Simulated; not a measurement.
## The hydrogen interstitial H_i (bond centre, by Br) in LiBr (Fm-3m) at charge +1

One charge state (+1) of a hydrogen interstitial in LiBr (Fm-3m), run in a cell of 32 host atoms with 1 H put in.

Calculated with an electronic-structure code; plane-wave PAW DFT, PBE; relaxation and single points of a defect supercell at fixed charge in a uniform background.

### Step 1. The starting structure

The cell holds 33 atoms: 16 Li, 16 Br and 1 H. Cell: a = 9.542 Å, b = 9.542 Å, c = 9.542 Å, α = 109.5°, β = 109.5°, γ = 109.5°. It derives from LiBr (space group Fm-3m). Nearest the centre at fractional (0.500, 0.625, 0.625): H33 at 0.00 Å, Br27 at 1.38 Å, Li12 at 1.38 Å, Li6 at 3.08 Å, Li16 at 3.08 Å, Li15 at 3.08 Å, Li7 at 3.08 Å, Br23 at 3.08 Å. The cell carries charge +1.

The host's dielectric constants go in as inputs: 3.56 for the electrons alone, 12.63 with the ions, from a response run on this crystal (DFPT, PBEsol) at that run's own cell.

The cell's shortest repeat is 9.5 Å.

### Step 2. Geometry, PBE

Random displacements of about 0.05 Å break the site symmetry at the start, so that the relaxation can reach a distorted minimum if there is one. Forces are taken at the zone centre alone. The cell holds 1 electron fewer than the neutral one, with a uniform background that keeps it neutral on the whole.

Input file qp1.relax_smeared/input.yaml:

```yaml
crystal:
  lattice:
    - [-5.50888044, 5.50888044, 5.50888044]
    - [5.50888044, -5.50888044, 5.50888044]
    - [5.50888044, 5.50888044, -5.50888044]
  atoms:
    - { symbol: Li, position: [0.0, 0.0, 0.0] }
    - { symbol: Li, position: [0.0, 0.25, 0.75] }
    - { symbol: Li, position: [0.0, 0.5, 0.5] }
    - { symbol: Li, position: [0.0, 0.75, 0.25] }
    - { symbol: Li, position: [0.25, 0.0, 0.75] }
    - { symbol: Li, position: [0.25, 0.25, 0.5] }
    - { symbol: Li, position: [0.25, 0.5, 0.25] }
    - { symbol: Li, position: [0.25, 0.75, 0.0] }
    - { symbol: Li, position: [0.5, 0.0, 0.5] }
    - { symbol: Li, position: [0.5, 0.25, 0.25] }
    - { symbol: Li, position: [0.5, 0.5, 0.0] }
    - { symbol: Li, position: [0.5, 0.75, 0.75] }
    - { symbol: Li, position: [0.75, 0.0, 0.25] }
    - { symbol: Li, position: [0.75, 0.25, 0.0] }
    - { symbol: Li, position: [0.75, 0.5, 0.75] }
    - { symbol: Li, position: [0.75, 0.75, 0.5] }
    - { symbol: Br, position: [0.0, 0.0, 0.5] }
    - { symbol: Br, position: [0.0, 0.25, 0.25] }
    - { symbol: Br, position: [0.0, 0.5, 0.0] }
    - { symbol: Br, position: [0.0, 0.75, 0.75] }
    - { symbol: Br, position: [0.25, 0.0, 0.25] }
    - { symbol: Br, position: [0.25, 0.25, 0.0] }
    - { symbol: Br, position: [0.25, 0.5, 0.75] }
    - { symbol: Br, position: [0.25, 0.75, 0.5] }
    - { symbol: Br, position: [0.5, 0.0, 0.0] }
    - { symbol: Br, position: [0.5, 0.25, 0.75] }
    - { symbol: Br, position: [0.5, 0.5, 0.5] }
    - { symbol: Br, position: [0.5, 0.75, 0.25] }
    - { symbol: Br, position: [0.75, 0.0, 0.75] }
    - { symbol: Br, position: [0.75, 0.25, 0.5] }
    - { symbol: Br, position: [0.75, 0.5, 0.25] }
    - { symbol: Br, position: [0.75, 0.75, 0.0] }
  supercell: [1, 1, 1]
  defects:
    - { interstitial: { symbol: H, position: [0.5, 0.624999, 0.624999] } }
total_charge: 1
basis:
  ecutwfc: 420
  xc_grid: 2
hamiltonian:
  xc: pbe
kpoints:
  mp_grid: { grid: [1, 1, 1] }
scf:
  occupations: { method: fermi_dirac, width: 0.01 }
  max_iter: 80
output:
  forces: true
  charged_corrections: { epsilon: 3.56, static_epsilon: 12.63 }
relax:
  f_tol: 0.01
  max_steps: 80
  random_displacement: { amplitude: 0.05, seed: 7 }
checkpoint:
  write: "../qp1.relax_smeared.run"
  compress: false
  write_wavefunctions: true
  write_every: 100000
```

Launch:

```console
> dft run input.yaml --threads 4 --pin off --max-ram 7536MiB --backend cpu --events-out ev --progress --plain --runs-dir out
```

Numbers of over 12 decimals in the logs are rounded to 6 here.

Log:

```text
[... repeated set-up lines and file paths are left out, and long positions are rounded to six places ...]
Engine: dft, x86_64-unknown-linux-gnu
Pseudopotentials: kind: paw
Pseudopotential: Li, paw, valence charge 3, recommended cutoff 420 eV (normal), Li.paw
Pseudopotential: Br, paw, valence charge 7, recommended cutoff 420 eV (normal), Br.paw
Pseudopotential: H, paw, valence charge 1, recommended cutoff 420 eV (normal), H.paw
Functional definition: PBE
  parameter kappa = 0.804
  parameter beta = 0.066725
  exchange = pbe_x(kappa = kappa, mu = beta*pi^2/3)
  correlation = pbe_c(beta = beta)
Crystal: 33 atoms, lattice volume = 668.729 Å³
Basis set: ecut = 420 eV, 13067 PW (Γ), exchange–correlation on 128×128×128 points (8 copies of the dense FFT grid, shifted against one another)
Bands: 113, of which v1, the nominal top of the filled ones, is band 80 counted from 1 (79 counted from 0)
Symmetry: 1 space group operations
k-points: 1
Non-local potential: Li, projectors of the file, l = 0: 3, l = 1: 2, l = 2: 1
Non-local potential: Br, projectors of the file, l = 0: 2, l = 1: 2, l = 2: 2
Non-local potential: H, projectors of the file, l = 0: 2, l = 1: 1
PAW form: soft (Blöchl's): semilocal exchange-correlation on the pseudo side does not see the compensation charge
PAW one-centre angular grid: Li, 110 points (default); XC on 64 Gauss nodes
PAW one-centre angular grid: Br, 110 points (default); XC on 64 Gauss nodes
PAW one-centre angular grid: H, 110 points (default); XC on 64 Gauss nodes
Initial density: superposition of atomic densities (neutral atoms scaled as one to the charged cell's electrons: chi_scale 0, normalization atom), corrected by the library's trained network
Initial wavefunctions: pseudopotential atomic-orbital guess
Functional: x = pbe(κ = 0.804, μ = 0.219515), c = pbe(β = 0.066725)
SCF iter   1: F=—  HF=-47871.300539 eV  |F-HF|=—  |Δ(HF+E_count)|=         —  Δρ=5.06e-3  dr2=3.91e-1  ethr=1.77e-3  ⟨swp⟩=12.0  Hψ=727  notcnv=0  defer=14
preconditioner: auto → Resta (q_TF=auto, 2.150 Å⁻¹)  ε∞=2.9  [insulator: Δε(μ)=3.348 eV  Ē_g=11.602 eV  σ=0.010 eV  W_gap=1.00  n_scr=134 (ndim 8)  ℏωp=16.1 eV  f_vac=0.000  D(μ)=0.00/eV (n_scr^D=0)  ε∞_Penn≈2.9]
SCF iter   2: F=—  HF=-47871.189689 eV  |F-HF|=—  |Δ(HF+E_count)|=   1.11e-1  Δρ=2.48e-3  dr2=8.90e-2  ethr=2.44e-4  ⟨swp⟩=3.0  Hψ=183  notcnv=0  defer=26
SCF iter   3: F=—  HF=-47871.158093 eV  |F-HF|=—  |Δ(HF+E_count)|=   3.16e-2  Δρ=6.52e-4  dr2=5.14e-3  ethr=5.56e-5  ⟨swp⟩=3.0  Hψ=156  notcnv=0  defer=29
SCF iter   4: F=—  HF=-47871.157575 eV  |F-HF|=—  |Δ(HF+E_count)|=   5.18e-4  Δρ=1.54e-4  dr2=2.63e-4  ethr=3.22e-6  ⟨swp⟩=6.0  Hψ=211  notcnv=0  defer=27
SCF iter   5: F=—  HF=-47871.158188 eV  |F-HF|=—  |Δ(HF+E_count)|=   6.12e-4  Δρ=4.52e-5  dr2=1.59e-5  ethr=1.65e-7  ⟨swp⟩=3.0  Hψ=179  notcnv=0  defer=27
SCF iter   6: F=-47871.158197 eV  HF=-47871.158197 eV  |F-HF|=3.33e-7  |Δ(HF+E_count)|=   8.74e-6  Δρ=7.33e-6  dr2=4.16e-7  ethr=1.56e-9  ⟨swp⟩=6.0  Hψ=376  notcnv=0
SCF 1 converged in 6 iterations: F = -47871.158197 eV  dr2 = 4.16e-7
  greatest PAW one-centre occupation: 1.000 electrons in one spin orbital (limit 2), on the Li atom at site 9 (counted from 0), in its partial waves of l = 0
relax step   1: F+E_penalty+E_count = -47871.15819688 eV  Δ(F+E_penalty+E_count) = +0.000e0 eV  max|allowed force component| = 3.805e0 eV/Å  Δτ_max = 0.0000 Å  (6 SCF iters, dr2 threshold 2.50e-6 eV, accepted)
[... the SCF cycles and remarks between the steps are left out from here to the last step ...]
relax step   2: F+E_penalty+E_count = -47872.28958506 eV  Δ(F+E_penalty+E_count) = -1.131e0 eV  max|allowed force component| = 2.225e0 eV/Å  Δτ_max = 0.1903 Å  (5 SCF iters, dr2 threshold 1.00e-4 eV, accepted)
relax step   3: F+E_penalty+E_count = -47872.64814097 eV  Δ(F+E_penalty+E_count) = -3.586e-1 eV  max|allowed force component| = 1.281e0 eV/Å  Δτ_max = 0.2000 Å  (4 SCF iters, dr2 threshold 1.00e-4 eV, accepted)
relax step   4: F+E_penalty+E_count = -47872.89157574 eV  Δ(F+E_penalty+E_count) = -2.434e-1 eV  max|allowed force component| = 1.072e0 eV/Å  Δτ_max = 0.1952 Å  (4 SCF iters, dr2 threshold 1.00e-4 eV, accepted)
relax step   5: F+E_penalty+E_count = -47873.04307378 eV  Δ(F+E_penalty+E_count) = -1.515e-1 eV  max|allowed force component| = 8.195e-1 eV/Å  Δτ_max = 0.1954 Å  (4 SCF iters, dr2 threshold 1.00e-4 eV, accepted)
relax step   6: F+E_penalty+E_count = -47873.16958800 eV  Δ(F+E_penalty+E_count) = -1.265e-1 eV  max|allowed force component| = 4.046e-1 eV/Å  Δτ_max = 0.1983 Å  (4 SCF iters, dr2 threshold 1.00e-4 eV, accepted)
relax step   7: F+E_penalty+E_count = -47873.27251318 eV  Δ(F+E_penalty+E_count) = -1.029e-1 eV  max|allowed force component| = 1.549e-1 eV/Å  Δτ_max = 0.2000 Å  (5 SCF iters, dr2 threshold 3.99e-5 eV, accepted)
relax step   8: F+E_penalty+E_count = -47873.34078274 eV  Δ(F+E_penalty+E_count) = -6.827e-2 eV  max|allowed force component| = 6.083e-2 eV/Å  Δτ_max = 0.2000 Å  (6 SCF iters, dr2 threshold 3.51e-6 eV, accepted)
relax step   9: F+E_penalty+E_count = -47873.29100040 eV  Δ(F+E_penalty+E_count) = +4.978e-2 eV  max|allowed force component| = 3.508e-1 eV/Å  Δτ_max = 0.2000 Å  (6 SCF iters, dr2 threshold 5.42e-7 eV, rejected (line search))
relax step  10: F+E_penalty+E_count = -47873.34973321 eV  Δ(F+E_penalty+E_count) = -8.950e-3 eV  max|allowed force component| = 1.151e-2 eV/Å  Δτ_max = 0.1000 Å  (7 SCF iters, accepted)
relax step  11: F+E_penalty+E_count = -47873.35038549 eV  Δ(F+E_penalty+E_count) = -6.523e-4 eV  max|allowed force component| = 2.764e-3 eV/Å  Δτ_max = 0.0370 Å  (5 SCF iters, accepted)
SCF iter   1: F=—  HF=-47873.350103 eV  |F-HF|=—  |Δ(HF+E_count)|=         —  Δρ=4.26e-4  dr2=1.06e-3  ethr=9.18e-6  ⟨swp⟩=7.0  Hψ=402  notcnv=0  defer=22
SCF iter   2: F=—  HF=-47873.349986 eV  |F-HF|=—  |Δ(HF+E_count)|=   1.17e-4  Δρ=2.23e-4  dr2=2.38e-4  ethr=6.61e-7  ⟨swp⟩=1.0  Hψ=130  notcnv=0  defer=22
SCF iter   3: F=—  HF=-47873.349977 eV  |F-HF|=—  |Δ(HF+E_count)|=   8.22e-6  Δρ=3.44e-5  dr2=1.07e-5  ethr=1.49e-7  ⟨swp⟩=2.0  Hψ=139  notcnv=0  defer=22
SCF iter   4: F=—  HF=-47873.350488 eV  |F-HF|=—  |Δ(HF+E_count)|=   5.10e-4  Δρ=8.81e-6  dr2=5.86e-7  ethr=6.69e-9  ⟨swp⟩=2.0  Hψ=148  notcnv=0  defer=22
SCF iter   5: F=-47873.350488 eV  HF=-47873.350488 eV  |F-HF|=1.26e-8  |Δ(HF+E_count)|=   3.26e-7  Δρ=1.78e-6  dr2=2.12e-8  ethr=6.25e-11  ⟨swp⟩=5.0  Hψ=389  notcnv=0
SCF 12 converged in 5 iterations: F = -47873.350488 eV  dr2 = 2.12e-8
relax step  12: F+E_penalty+E_count = -47873.35048792 eV  Δ(F+E_penalty+E_count) = -1.024e-4 eV  max|allowed force component| = 4.091e-3 eV/Å  Δτ_max = 0.0237 Å  (5 SCF iters, accepted)
NSCF: frozen V_eff on 1 k-points
the band table was solved once a step of the walk had ended and its energy, with any forces and stress, was formed, with the checks that follow a solve (700 applications of the Hamiltonian). They found nothing against the state; [...]
SCF converged after 5 iterations
Free energy (F): -47873.350488 eV
Harris-Foulkes:  -47873.350488 eV  (|F-HF|=1.26e-8)
Internal energy: -47873.350488 eV  (E = F + TS)
E sigma→0 (E₀):  -47873.350488 eV
Fermi energy:    4.304591 eV
--- Per-component energies (eV) ---
  E_band       = -1641.321941
  E_kinetic    = 2496.030392
  E_local      = -5044.648084  (includes V_loc(G=0)·N_el)
  E_nonlocal   = 593.332738
  E_hartree    = 1299.289068
  E_xc         = -4416.471011
  E_vxc        = -1894.855919  (∫ρ·V_xc dr)
  E_paw        = -36282.150109  (= ΣΔE_a)
  E_vpaw       = -389.758612  (= ΣTr[D̂ρ^β])
  E_aug_tail   = -0.000713  (compensation charges beyond the density's cutoff)
  E_ewald      = -6518.732770
  E_smearing   = -0.000000  (= −TS)
  E_closure    = 0.000000  (closes the sum)
  E_deformation_potential = 10.568100  (in the stress; not in F)
  Σ components = -47873.350488   (vs F -47873.350488, Δ=0.00e0)
--- Forces (eV/Å), atoms counted from 1 ---
  atom   1  Li     0.00027352    -0.00037180     0.00065287
  atom   2  Li    -0.00000392     0.00002365    -0.00147749
  atom   3  Li    -0.00014807    -0.00010577     0.00014634
  atom   4  Li    -0.00014010     0.00010383    -0.00072503
  atom   5  Li    -0.00026560    -0.00035190    -0.00020734
  atom   6  Li     0.00042756     0.00004134    -0.00129156
  atom   7  Li     0.00031750    -0.00063719     0.00028435
  atom   8  Li    -0.00047705    -0.00043354    -0.00034597
  atom   9  Li     0.00041184     0.00048305     0.00031962
  atom  10  Li    -0.00182300    -0.00009578     0.00044579
  atom  11  Li    -0.00026040     0.00017890    -0.00006430
  atom  12  Li     0.00028933     0.00030889     0.00010137
  atom  13  Li    -0.00014085     0.00044493     0.00009092
  atom  14  Li    -0.00130506     0.00012710     0.00030856
  atom  15  Li     0.00013285     0.00072110     0.00051797
  atom  16  Li     0.00004830     0.00030680    -0.00072092
  atom  17  Br    -0.00032146     0.00027628     0.00149680
  atom  18  Br     0.00048990     0.00117451    -0.00072673
  atom  19  Br     0.00096115     0.00108579     0.00108655
  atom  20  Br     0.00064585    -0.00160062    -0.00082018
  atom  21  Br     0.00054853     0.00147975     0.00066779
  atom  22  Br     0.00047626     0.00121381     0.00082382
  atom  23  Br     0.00007815     0.00084085     0.00034540
  atom  24  Br     0.00143119    -0.00217623    -0.00053093
  atom  25  Br    -0.00031604     0.00075194    -0.00077490
  atom  26  Br     0.00013517    -0.00237560    -0.00039546
  atom  27  Br    -0.00409168     0.00208095    -0.00270666
  atom  28  Br    -0.00122268    -0.00264512     0.00100499
  atom  29  Br     0.00255214     0.00214938     0.00316535
  atom  30  Br     0.00009023    -0.00241303     0.00004834
  atom  31  Br     0.00006147     0.00021103    -0.00041532
  atom  32  Br     0.00060712    -0.00052530     0.00018259
  atom  33  H      0.00051287    -0.00026171    -0.00053059
  max |Σ_I F_I| component: 4.39e-5 eV/Å
--- Charged-cell corrections in eV (Makov–Payne, q = +1.000 e, ε = 12.630) ---
  F (periodic)     = -47873.350488  (uncorrected; the corrections below are reported, never added to it)
  E_corr1          = +0.188293  (monopole, q²α_M/2εL)
  F Makov-Payne    = -47873.162195  (F + E_corr1; no measured alignment; for a localised charge, not one spread in a band: unchecked)
  no potential alignment in this run, which stands beside a crystal: run the host's input off dft write-host-input, and read the two finished runs by dft place-levels (neither reads a slab, a wire or a sheet, whose cell leaves a vacuum)
--- Band table (eV) ---
  k-point 0: bands = ["-42.4019", "-42.4015", "-42.3720", "-42.3715", [... 105 left out ...] "10.9212", "10.9228", "10.9230", "10.9638"]
--- Relaxed structure (12 steps of the walk, 11 accepted, 0 SCFs on fresh bases) ---
  F+E_penalty+E_count = -47873.35048792 eV   max|allowed force component| = 4.091e-3 eV/Å
  atoms:
    - { symbol: Li, position: [0.005133, -0.004586, 0.010427] }
    - { symbol: Li, position: [0.010226, 0.260859, 0.749384] }
    - { symbol: Li, position: [-0.005751, 0.495069, 0.499573] }
    - { symbol: Li, position: [-0.003197, 0.746616, 0.248437] }
    - { symbol: Li, position: [0.245684, -0.002144, 0.750982] }
    - { symbol: Li, position: [0.230322, 0.232672, 0.501120] }
    - { symbol: Li, position: [0.234525, 0.496876, 0.239754] }
    - { symbol: Li, position: [0.243350, 0.746612, 0.002149] }
    - { symbol: Li, position: [0.483807, -0.004461, 0.489042] }
    - { symbol: Li, position: [0.495896, 0.232781, 0.235645] }
    - { symbol: Li, position: [0.494316, 0.495149, -0.000466] }
    - { symbol: Li, position: [0.470550, 0.746698, 0.774046] }
    - { symbol: Li, position: [0.745604, -0.002240, 0.250802] }
    - { symbol: Li, position: [0.744144, 0.260858, 0.015491] }
    - { symbol: Li, position: [0.755895, 0.496987, 0.761181] }
    - { symbol: Li, position: [0.769197, 0.746743, 0.476124] }
    - { symbol: Br, position: [-0.003668, -4.2088832506226304e-5, 0.502411] }
    - { symbol: Br, position: [-0.004226, 0.246339, 0.249006] }
    - { symbol: Br, position: [-0.010281, 0.485934, -0.005045] }
    - { symbol: Br, position: [-0.001116, 0.746375, 0.752956] }
    - { symbol: Br, position: [0.250181, 0.006893, 0.255431] }
    - { symbol: Br, position: [0.243757, 0.246300, 0.000962] }
    - { symbol: Br, position: [0.243924, 0.493168, 0.748017] }
    - { symbol: Br, position: [0.241227, 0.746338, 0.497504] }
    - { symbol: Br, position: [0.497208, 3.323521925568951e-5, 0.001613] }
    - { symbol: Br, position: [0.496137, 0.246343, 0.749396] }
    - { symbol: Br, position: [0.509582, 0.525772, 0.514846] }
    - { symbol: Br, position: [0.492297, 0.746375, 0.246489] }
    - { symbol: Br, position: [0.729671, -0.034070, 0.734900] }
    - { symbol: Br, position: [0.744154, 0.246339, 0.501351] }
    - { symbol: Br, position: [0.742823, 0.493217, 0.249191] }
    - { symbol: Br, position: [0.747673, 0.746336, 0.003980] }
    - { symbol: H, position: [0.619822, 0.746075, 0.625008] }
```

Run time: 11 s. Hardware: 4 threads of Intel Xeon Platinum 8488C (Sapphire Rapids), shared host; peak memory 0.77 GiB; 38 s of CPU time.

Relaxation path:

```
step  energy less that of the first step (eV)  largest force component (eV/Å)
   1                                   0.0000                          3.8048
   2                                  -1.1314                          2.2253
   3                                  -1.4899                          1.2805
   4                                  -1.7334                          1.0719
   5                                  -1.8849                          0.8195
   6                                  -2.0114                          0.4046
   7                                  -2.1143                          0.1549
   8                                  -2.1826                          0.0608
   9                                  -2.1328                          0.3508
  10                                  -2.1915                          0.0115
  11                                  -2.1922                          0.0028
  12                                  -2.1923                          0.0041
```

Relaxation step 9 was tried and not accepted.

The atoms that moved most (Å, from the sites as typed, ahead of the random displacement, the mean shift of all atoms taken out):

```
atom      dx      dy      dz  length
 H33  -0.002   0.000   1.334   1.334
Li12   0.267  -0.005  -0.306   0.406
Li16  -0.264  -0.001   0.226   0.348
Br29  -0.168  -0.001  -0.210   0.269
 Li6   0.010   0.000  -0.203   0.203
Br27   0.162   0.000   0.120   0.201
Li14   0.168   0.000  -0.051   0.176
Li10  -0.161   0.000  -0.032   0.164
```

Final coordinates:

```xyz
33
Lattice="-5.5089 5.5089 5.5089 5.5089 -5.5089 5.5089 5.5089 5.5089 -5.5089" Properties=species:S:1:pos:R:3 pbc="T T T"
Li    0.0039    0.1110   -0.0544
Li    5.5090    2.7476   -2.6349
Li    5.5110   -0.0069   -0.0565
Li    5.4992   -2.7620    2.7268
Li    2.7718    5.5023   -2.7954
Li    2.7736    2.7477   -0.2100
Li    2.7660   -0.1245    2.7084
Li    2.7843   -2.7606    5.4417
Li    0.0043    5.3839   -0.0534
Li   -0.1513    2.7476    2.7161
Li    0.0020   -0.0072    5.4534
Li    5.7854    2.7429    2.4416
Li   -2.7381    5.5014    2.7135
Li   -2.5770    2.7477    5.4511
Li    2.7670    5.6195    2.7087
Li    2.4992    2.7466    5.7282
Br    2.7877    2.7477   -2.7882
Br    2.7521   -0.0086   -0.0380
Br    2.7058   -2.7614    2.6481
Br    8.2658    0.0301   -0.0424
Br    0.0669    2.7474    0.0091
Br    0.0193   -0.0087    2.6944
Br    5.4938    2.7477   -0.0602
Br    5.5233   -0.0419    2.6997
Br   -2.7300    2.7478    2.7304
Br    2.7522    5.5044   -0.0381
Br    2.9254    2.7470    2.8674
Br    2.7576   -0.0418    5.4658
Br   -0.1589    8.2558   -0.2165
Br    0.0195    5.5043    2.6946
Br   -0.0023    2.7478    5.4364
Br    0.0146    0.0293    8.2084
H     4.1386    2.7476    4.0815
```

The largest force component ends at 0.0041 eV/Å, within the tolerance of 0.01 eV/Å. The energy fell by 2.19 eV, counted from the randomly displaced start.

Neighbours of H33 at the end:

```
atom  distance (Å)
Br29         1.713
Br27         1.716
Li16         2.324
Li12         2.324
Br28         3.407
Br24         3.407
Br32         3.408
Br20         3.409
Li15         3.466
 Li7         3.467
 Li1         3.467
 Li9         3.468
```

Among the atoms that came to bonding distance: Br29–H33 1.71 Å (from 3.08).

[end of part 1 of 2]

[Logs are printed without paths, hosts, clocks, repeated set-up lines and the standing remarks that a program may print on its own settings, such as how far it seeks lower states.]

[Hosts, paths, dates, database ids (printed as entryN), source tags and the programs' standing remarks are cut or masked in the printed files.]

[A defect's name tells the site on which it was built; relaxed atoms can leave that site.]

[For some hosts the program warned that the k-mesh of the response run may be too coarse for force constants and the static dielectric constant; such warnings are not shown here.]
